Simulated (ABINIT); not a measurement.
Planning a run of ABINIT 10.8.3 on SnS2 (Berndtite-2T). The input:

```
acell 3*1.0 Angstrom
rprim 
  3.639000000016 -0.000000000004 0.000000000000
  -1.819500000005 3.151466444388 0.000000000000
  0.000000000000 0.000000000000 5.868000000000
ntypat 2
znucl 50 16
natom 3
typat 1 2 2
xred 
  0.000000000000 0.000000000000 0.000000000000
  0.333333333333 0.666666666667 0.250000000000
  0.666666666667 0.333333333333 0.750000000000
pp_dirpath "pseudos"
pseudos "Sn.upf, S.upf"
ecut 38
ngkpt 3 3 2
nshiftk 1
shiftk 0 0 0
kptopt 1
chksymbreak 0
istwfk *1
occopt 1
irdwfk 1
optdriver 3
nband 220
ecuteps 6.6
inclvkb 2
awtr 1
symchi 1
indata_prefix "in"
outdata_prefix "out"
tmpdata_prefix "tmp"
```

The database entry behind the starting cell differs from later determinations by our own check (c about 0.5 % short), so it need not match the best structure at ambient conditions.

```sh
OMP_NUM_THREADS=1 mpirun -n 4 abinit run.abi > log
```

Estimate wall time and host memory on 4 MPI ranks of Arm Neoverse V2, shared host.

It took 40 s; on shared hardware allow 20 s to 81 s. Peak host memory was 1.1 GiB.

[Paths, hosts, dates, memory and timing lines, banners, echoed tables and standing remarks are left out of the program output.]

[Logs are printed without paths, hosts, clocks, repeated set-up lines and the standing remarks that a program may print on its own settings, such as how far it seeks lower states.]

[Runs of the session that timed out or met a known fault of the program may be left out.]

[Hosts, paths, dates, database ids (printed as entryN), source tags and the programs' standing remarks are cut or masked in the printed files.]

[G0W0 gaps are taken among the corrected bands and points alone; a level outside them can change the order at an edge.]

[Where the unnamed code stands beside ABINIT at settings called matched, ABINIT's density can come from a denser mesh and the files from another edition; pairs whose starting gaps differed by over 0.03 eV were left out, so agreement reads better than it is.]
